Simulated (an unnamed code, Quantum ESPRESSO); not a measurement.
## CdS (Hawleyite): third-order response

Aim: Raman and infrared lines of CdS (Hawleyite).

Method: DFT LDA, scalar-relativistic, plane waves, PseudoDojo norm-conserving pseudopotentials, in Quantum ESPRESSO 8.0 development, patched.

This is a report of a sequence of runs, with most program output left out.

### 1. The starting structure

The structure is cubic, space group F-43m (No. 216). Conventional cell: a = 5.833 Å, b = 5.833 Å, c = 5.833 Å, α = 90.00°, β = 90.00°, γ = 90.00°. Cd has 4 S at 2.53 Å nearest. Nearest to S lie 4 Cd at 2.53 Å. Farther neighbours and most contacts between anions are not listed.

### 2. A probe with smearing

Before anything dear is run, a loose run with smearing shows whether this is a metal and how far the cell is from rest.

File probe.in:

```
&control
   calculation = 'scf'
   prefix = 'x'
   outdir = './tmp'
   pseudo_dir = './pseudo'
   tprnfor = .true.
   tstress = .true.
   verbosity = 'high'
/
&system
   ibrav = 2
   celldm(1) = 11.02277248
   nat = 2
   ntyp = 2
   ecutwfc = 94.0
   occupations = 'smearing'
   smearing = 'gaussian'
   degauss = 0.01
/
&electrons
   conv_thr = 1.0d-07
   mixing_beta = 0.7
   electron_maxstep = 100
/
ATOMIC_SPECIES
 Cd    112.4140  Cd.upf
 S      32.0600  S.upf
ATOMIC_POSITIONS crystal
 Cd     0.000000000   0.000000000   0.000000000
 S      0.250000000   0.250000000   0.250000000
K_POINTS automatic
 6 6 6 0 0 0
```

The run is started by

```
$ OMP_NUM_THREADS=1 mpirun -n 8 pw.x -nk 8 -in probe.in > probe.out
```

This step gave:

```yaml
volume_per_atom: 24.81 Å³
pressure: -2.733 GPa
gap_on_the_k_mesh: 0.8604 eV
```

A gap of 0.86 eV opens on this mesh, so the crystal is taken as an insulator; the start stands at -2.7 GPa.

### 3. Relaxation

The harmonic expansion starts where the forces on the atoms vanish, and stress shifts the frequencies, so cell and atoms are relaxed with tight thresholds.

File relax.in:

```
&control
   calculation = 'vc-relax'
   prefix = 'x'
   outdir = './tmp'
   pseudo_dir = './pseudo'
   tprnfor = .true.
   tstress = .true.
   forc_conv_thr = 2.0d-05
   etot_conv_thr = 1.0d-07
   nstep = 40
/
&system
   ibrav = 2
   celldm(1) = 11.02277248
   nat = 2
   ntyp = 2
   ecutwfc = 94.0
   occupations = 'fixed'
   nbnd = 15
/
&electrons
   conv_thr = 1.0d-11
   mixing_beta = 0.7
   electron_maxstep = 100
/
&ions
/
&cell
   press_conv_thr = 0.2
/
ATOMIC_SPECIES
 Cd    112.4140  Cd.upf
 S      32.0600  S.upf
ATOMIC_POSITIONS crystal
 Cd     0.000000000   0.000000000   0.000000000
 S      0.250000000   0.250000000   0.250000000
K_POINTS automatic
 8 8 8 0 0 0
```

The run is started by

```
$ OMP_NUM_THREADS=1 mpirun -n 8 pw.x -nk 8 -in relax.in > relax.out
```

The steps of the relaxation:

```tsv
step	energy less that of the first step (eV)	largest force (eV/Å)	pressure (GPa)	volume (Å³)
1	0.0000	0.0000	-2.71	49.62
2	-0.0097	0.0000	-1.84	48.93
3	-0.0170	0.0000	-0.43	47.92
4	-0.0174	0.0000	0.02	47.61
5	-0.0174	0.0000	0.00	47.63
6	-0.0139	0.0000	-0.17	47.63
```

```tsv
conventional cell, symmetrised	before	after	change
a (Å)	5.833	5.754	-1.4 %
b (Å)	5.833	5.754	-1.4 %
c (Å)	5.833	5.754	-1.4 %
volume (Å³/atom)	24.81	23.81	-4.0 %
```

The relaxed structure:

```
CELL_PARAMETERS angstrom
-2.87700 0.00000 2.87700
0.00000 2.87700 2.87700
-2.87700 2.87700 0.00000
ATOMIC_POSITIONS crystal
Cd 0.00000 0.00000 0.00000
S 0.25000 0.25000 0.25000
```

The last row of the table of steps is pw.x's closing run on a basis chosen anew for the final cell, so its energy can jump.

This step gave:

```yaml
volume_per_atom: 23.81 Å³
pressure: -0.1660 GPa
gap_on_the_k_mesh: 0.9481 eV
```

The volume changes by -4.0 % from the cell with which this run began.

### 4. Ground state

Perturbation theory inherits every error of the wavefunctions, so the threshold is set near the limit of the arithmetic. With a gap, occupations are fixed, which also allows the response to an electric field.

File scf.in:

```
&control
   calculation = 'scf'
   prefix = 'x'
   outdir = './tmp'
   pseudo_dir = './pseudo'
   tprnfor = .true.
   tstress = .true.
/
&system
   ibrav = 2
   celldm(1) = 10.87347432
   nat = 2
   ntyp = 2
   ecutwfc = 94.0
   occupations = 'fixed'
   nbnd = 15
/
&electrons
   conv_thr = 1.0d-12
   mixing_beta = 0.7
   electron_maxstep = 100
/
ATOMIC_SPECIES
 Cd    112.4140  Cd.upf
 S      32.0600  S.upf
ATOMIC_POSITIONS crystal
 Cd     0.000000000   0.000000000   0.000000000
 S      0.250000000   0.250000000   0.250000000
K_POINTS automatic
 8 8 8 0 0 0
```

The run is started by

```
$ OMP_NUM_THREADS=1 mpirun -n 8 pw.x -nk 8 -in scf.in > scf.out
```

The cell stands at -0.17 GPa, close enough for phonons.

### 5. Linear response at Γ

At q = 0 one unit cell holds all displacements; symmetry groups them into irreducible representations that are solved one by one. The response to a field gives ε∞ and the Born charges, which polar modes need. Third-order response adds the Raman tensors.

File ph.in:

```
phonons
&inputph
   prefix = 'x'
   outdir = './tmp'
   fildyn = 'g.dyn'
   tr2_ph = 1.0d-18
   epsil = .true.
   lraman = .true.
   elop = .true.
/
0.000000000 0.000000000 0.000000000
```

The run is started by

```
$ OMP_NUM_THREADS=1 mpirun -n 8 ph.x -nk 8 -in ph.in > ph.out
```

Numbers from this step:

```
miss of the charge sum rule                                       : 0.02636 e
largest acoustic frequency at the zone centre before the sum rule : 1.6 cm⁻¹
highest optical zone-centre mode (no LO-TO term)                  : 245.2 cm⁻¹
lowest optical zone-centre mode                                   : 245.2 cm⁻¹
mean high-frequency dielectric constant                           : 7.415
largest Born charge in size (third of the trace)                  : 2.181 e
```

Born charge (rows field, columns displacement), before the sum rule (e), principal values of the symmetric part by kind of site:

```tsv
atom	atoms with these values	low	middle	high	mean
Cd1	1	2.15	2.15	2.15	2.15
S2	1	-2.18	-2.18	-2.18	-2.18
```

In full for Cd1:

```
2.15 0.00 0.00
0.00 2.15 0.00
0.00 0.00 2.15
```

High-frequency dielectric tensor:

```
7.41 0.00 0.00
0.00 7.41 0.00
0.00 0.00 7.41
```

The acoustic modes at Γ come out as far as 1.6 cm⁻¹ from zero, where they should vanish, a small numerical error; the Born charges miss their sum rule by 0.026 e, which is fair.

### 6. Zone-centre analysis

A rigid shift of the crystal must cost nothing, but grids and finite bases break this; the acoustic sum rule is imposed before the matrix is diagonalised again. With Born charges the intensities follow, and the static dielectric tensor.

File dynmat.in:

```
&input
   fildyn = 'g.dyn'
   asr = 'simple'
   fileig = 'dynmat.eig'
   lperm = .true.
/
```

The run is started by

```
$ dynmat.x -in dynmat.in > dynmat.out
```

Read from the output:

```
mean static dielectric constant : 10.65
```

Unit eigenvectors of the mass-weighted matrix after the sum rule; no LO-TO term. The modes at Γ (shares of kinetic energy by element, %):

```tsv
mode	frequency (cm⁻¹)	symmetry	Cd %	S %
1	0.0	acoustic	78	22
2	0.0	acoustic	78	22
3	0.0	acoustic	78	22
4	245.2	T2	22	78
5	245.2	T2	22	78
6	245.2	T2	22	78
```

Displacements in mode 5 (245.2 cm⁻¹), the largest set to 1:
```
Cd1  0.00  0.00 -0.29
S2   0.00  0.00  1.00
```

Degenerate modes summed, no LO-TO term. Lines of the infrared spectrum (strongest = 100):

```tsv
position (cm⁻¹)	lines merged	label	IR intensity, relative
245	3	T2	100
```

Degenerate modes summed. Raman lines, with heights relative to the strongest:

```tsv
position (cm⁻¹)	lines merged	label	Raman activity, relative
245	3	T2	100
```

Static dielectric tensor (ions relaxed, fixed cell):

```
10.65  0.00  0.00
 0.00 10.65  0.00
 0.00  0.00 10.65
```

The rule moves no optical mode by more than 0.1 cm⁻¹.

### 7. Sum rules set otherwise (asr no)

Without the rule the raw error of the acoustic modes shows.

File dynmat.in:

```
&input
   fildyn = 'g.dyn'
   asr = 'no'
   fileig = 'dynmat.eig'
   lperm = .true.
/
```

The run is started by

```
$ dynmat.x -in dynmat.in > dynmat.out
```

Numbers from this step:

```yaml
mean_static_dielectric_constant: 10.67
```

Zone-centre frequencies as printed; negative means imaginary. Modes:

```tsv
mode	frequency (cm⁻¹)
1	1.6
2	1.6
3	1.6
4	245.2
5	245.2
6	245.2
```

Against the first rule no mode moves by more than 1.7 cm⁻¹.

### 8. Sum rules set otherwise (asr crystal)

The rule can be imposed in more than one way; the choices should agree where the raw error is small.

File dynmat.in:

```
&input
   fildyn = 'g.dyn'
   asr = 'crystal'
   fileig = 'dynmat.eig'
   lperm = .true.
/
```

The run is started by

```
$ dynmat.x -in dynmat.in > dynmat.out
```

Read from the output:

| Property | Result |
| --- | --- |
| mean static dielectric constant | 10.65 |

Zone-centre frequencies as printed; negative means imaginary. Modes:

```tsv
mode	frequency (cm⁻¹)
1	0
2	0
3	0
4	245.2
5	245.2
6	245.2
```

Against the first rule no mode moves by more than 0.1 cm⁻¹.

### 9. The LO-TO splitting (1 0 0)

A longitudinal polar mode sets up a macroscopic field that stiffens it; the term hangs on the direction from which q goes to zero.

File dynmat.in:

```
&input
   fildyn = 'g.dyn'
   asr = 'simple'
   fileig = 'dynmat.eig'
   q(1) = 1.0
   q(2) = 0.0
   q(3) = 0.0
/
```

The run is started by

```
$ dynmat.x -in dynmat.in > dynmat.out
```

Read from the output:

* highest mode moved by the LO-TO term: 293.9 cm⁻¹

Zone-centre frequencies as printed; negative means imaginary. Modes:

```tsv
mode	frequency (cm⁻¹)
1	0
2	0
3	0
4	245.2
5	245.2
6	293.9
```

The field moves one mode, from 245 to 294 cm⁻¹; the others stay.

### 10. The same in the unnamed code

A second program on the same cell, potentials, cutoff and meshes tests the implementation of the phonon response, not its convergence. Its field response is summed in its own way. Its k mesh is centred on Γ.

This step: DFT LDA, scalar-relativistic, plane waves, PseudoDojo norm-conserving pseudopotentials (unnamed code).

File input.yaml:

```yaml
crystal:
  lattice:
    - [-2.8769974061, 0.0, 2.8769974061]
    - [0.0, 2.8769974061, 2.8769974061]
    - [-2.8769974061, 2.8769974061, 0.0]
  atoms:
    - { symbol: Cd, position: [0.0, 0.0, 0.0] }
    - { symbol: S, position: [0.25, 0.25, 0.25] }
kpoints:
  mp_grid: { grid: [8, 8, 8] }
hamiltonian:
  xc: lda
  pseudopotentials: { kind: nc, accuracy: standard }
scf:
  occupations: { method: fixed }
output:
  eigenvalues: true
basis:
  ecutwfc: 1278.935
phonons:
  method: dfpt
  dielectric: true
  rigid_motions: translations
  raman: true
```

The run is started by

```
$ dft run input.yaml --threads 8 --pin off --max-ram 16384MiB --backend cpu --events-out ev --progress --plain --runs-dir out
```

Wall time 2.2 min (8 threads); peak memory 2.3 GiB; 17 min of CPU time.

Numbers from this step:

```yaml
sum_rule_residual_before_enforcement: 0.004125 eV/Å²
miss_of_the_charge_sum_rule: 5.89e-4 e
estimated_error_of_the_dielectric_tensor: 0.01746
estimated_error_of_the_born_charges: 0.02106 e
mean_high_frequency_dielectric_constant: 6.627
largest_born_charge_in_size_third_of_the_trace: 2.132 e
mean_static_dielectric_constant: 9.759
highest_mode_moved_by_the_lo_to_term: 297.6 cm⁻¹
```

Transverse modes. Infrared lines, with heights relative to the strongest:

```tsv
position (cm⁻¹)	label	IR intensity ((D/Å)²/amu), degenerate modes summed, relative
245	T2	100
```

Activity x (w_L - w)^4 (n + 1)/w, 532 nm, 300 K. Raman lines, with heights relative to the strongest:

```tsv
position (cm⁻¹)	label	Stokes intensity, strongest 100
245	T2	100
```

The log warns that the force constants on this k mesh are to be taken as unconverged.

### 11. Side by side: QE PseudoDojo and the unnamed code, PseudoDojo

Numbers from this step:

```
root-mean-square difference : 0.01 cm⁻¹
largest difference          : 0.01 cm⁻¹
```

Frequencies side by side, by row:

```tsv
q (reciprocal lattice)	mode	QE PseudoDojo (cm⁻¹)	unnamed code, PseudoDojo (cm⁻¹)
0 0 0	1	0	0
0 0 0	2	0	0
0 0 0	3	0	0
0 0 0	4	245.2	245.2
0 0 0	5	245.2	245.2
0 0 0	6	245.2	245.2
```

The two runs side by side. Further quantities:

```tsv
quantity	QE PseudoDojo	unnamed code, PseudoDojo
mean ε∞	7.415	6.627
largest Born charge in size (e; the first before, the second after the charge sum rule)	2.181	2.132
summed IR intensity ((D/Å)²/amu)	13.03	12.61
summed Raman activity (Å⁴/amu)	7.5	18.36
```

At the zone centre the largest difference (acoustic modes at Γ apart) is 0.004 % of the highest mode; the summed Raman activity differs by 59 %.

### 12. What came out

```yaml
space_group_after_relaxation: F-43m
volume_per_atom: 23.8 Å³
gap_on_the_k_mesh: 0.948 eV
highest_optical_zone_centre_mode_no_lo_to_term: 245.2 cm⁻¹
highest_mode_moved_by_the_lo_to_term_probably_not_converged_in_the_k_mesh: 293.9 cm⁻¹
mean_high_frequency_dielectric_constant_probably_not_converged_in_the_k_mesh: 7.41
largest_born_charge_in_size_third_of_the_trace_probably_not_converged_in_the_k_mesh: 2.18 e
mean_static_dielectric_constant_probably_not_converged_in_the_k_mesh: 10.7
imaginary_optical_modes_at_the_zone_centre_no_q_mesh_in_this_session: none
largest_difference_from_dft_pseudodojo: 0.01 cm⁻¹
```

**Reading.** The largest Raman activity of CdS (Hawleyite) lies at 245 cm⁻¹ and the strongest infrared line at 245 cm⁻¹ (transverse modes). At the LDA level the optical modes of CdS (Hawleyite) at the zone centre (no LO-TO term) lie at 245 cm⁻¹. Along the directions run, the highest mode that the macroscopic field moves lies at 294 cm⁻¹. Lattice motion raises the mean dielectric constant from 7.415 to 10.65. The Raman intensities rest on static tensors of the transverse modes; green light lies near or above this gap, where resonance changes them. ε∞, the Born charges and what follows from them are probably not converged in the k mesh. The Lyddane-Sachs-Teller relation holds: (ωLO/ωTO)² is 1.44 and ε₀/ε∞ is 1.44. QE PseudoDojo and the unnamed code, PseudoDojo agree to 0.01 cm⁻¹ (0.004 % of the highest mode compared) on all solved modes but the acoustic ones at Γ, without the LO-TO term. The highest LO mode, which hangs on the field response, is 294 against 298 cm⁻¹. The mean ε∞ is 7.415 against 6.627: the first is summed on the ground state's k mesh, while the unnamed code refines the mesh of its field response. These are harmonic frequencies at zero temperature: anharmonic shifts and linewidths and thermal expansion are left out. The relaxation ran at 94 Ry, under the 102 Ry recommended for these files; the stress of so short a basis can leave the cell about one per cent too small. The unnamed code warns that the cutoff lies 8 % under the one recommended for these files; agreement at one cutoff is not convergence. The unnamed code's log warns that force constants on this k mesh are to be taken as unconverged, an error that the frequencies of both programs share. The build is a development version in which the Raman tensors of release 7.5 are mended; dynmat.x leaves out the electro-optic term of LO lines.

[Host names and launcher messages were left out of these logs when they were recorded.]

[Logs are printed without paths, hosts, clocks, repeated set-up lines and the standing remarks that a program may print on its own settings, such as how far it seeks lower states.]

[Hosts, paths, dates, database ids (printed as entryN), source tags and the programs' standing remarks are cut or masked in the printed files.]
